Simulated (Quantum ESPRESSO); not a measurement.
The system is PbF2 (Fluorocronite), space group Fm-3m.

It takes space group Fm-3m (No. 225, cubic). Conventional cell: a = 5.811 Å, b = 5.811 Å, c = 5.811 Å, α = 90.00°, β = 90.00°, γ = 90.00°. Nearest to Pb lie 8 F at 2.52 Å. F has 4 Pb at 2.52 Å nearest. Farther neighbours and most contacts between anions are not listed.

```xyz
3
Lattice="-2.9055 0.0000 2.9055 0.0000 2.9055 2.9055 -2.9055 2.9055 0.0000" Properties=species:S:1:pos:R:3 pbc="T T T"
Pb    0.0000    0.0000    0.0000
F    -4.3583    4.3583    4.3583
F    -1.4528    1.4528    1.4528
```

Computed with Quantum ESPRESSO 8.0 development, patched: DFT LDA, scalar-relativistic, plane waves, PseudoDojo norm-conserving pseudopotentials. Settings: cutoff 84 Ry, 8×8×8 k-mesh, fixed occupations, response threshold 1.00e-18, field response on, Raman on, q point (0, 0, 0).

The database entry behind the starting cell differs from later determinations by our own check (0.1 to 0.3 % short, probably kX units), so it need not match the best structure at ambient conditions.

Predict the Born charge (rows field, columns displacement), before the sum rule.

Neutrality makes the Born charges add up to zero. The most electronegative element, F, alone carries negative charge. Symmetry leaves 2 kinds of site among the 3 atoms, and equivalent atoms share their principal values. Mean Born charge (rows field, columns displacement), before the sum rule: Pb1 3.23, F2 -1.61 e.

Born charge (rows field, columns displacement), before the sum rule (e), principal values of the symmetric part by kind of site:

```tsv
atom	atoms with these values	low	middle	high	mean
Pb1	1	3.23	3.23	3.23	3.23
F2	2	-1.61	-1.61	-1.61	-1.61
```

In full for F2:

```
-1.61  0.00  0.00
 0.00 -1.61  0.00
 0.00  0.00 -1.61
```

Wall times in the study that this comes from, which may hold more runs than are used here (LDA, PbF2, 3 atoms, k-mesh 8×8×8, cutoff 84 Ry), all on 4 MPI ranks of Intel Xeon at 2.70GHz, shared host:

| program | run | wall time |
| --- | --- | --- |
| Quantum ESPRESSO's pw.x | SCF | 14 s |
| Quantum ESPRESSO's ph.x | phonons by linear response | 15 min |

Each time is that of one step. Some steps read the files of earlier runs, which need not all be listed here.

[Host names and launcher messages were left out of these logs when they were recorded.]

[Logs are printed without paths, hosts, clocks, repeated set-up lines and the standing remarks that a program may print on its own settings, such as how far it seeks lower states.]

[Hosts, paths, dates, database ids (printed as entryN), source tags and the programs' standing remarks are cut or masked in the printed files.]
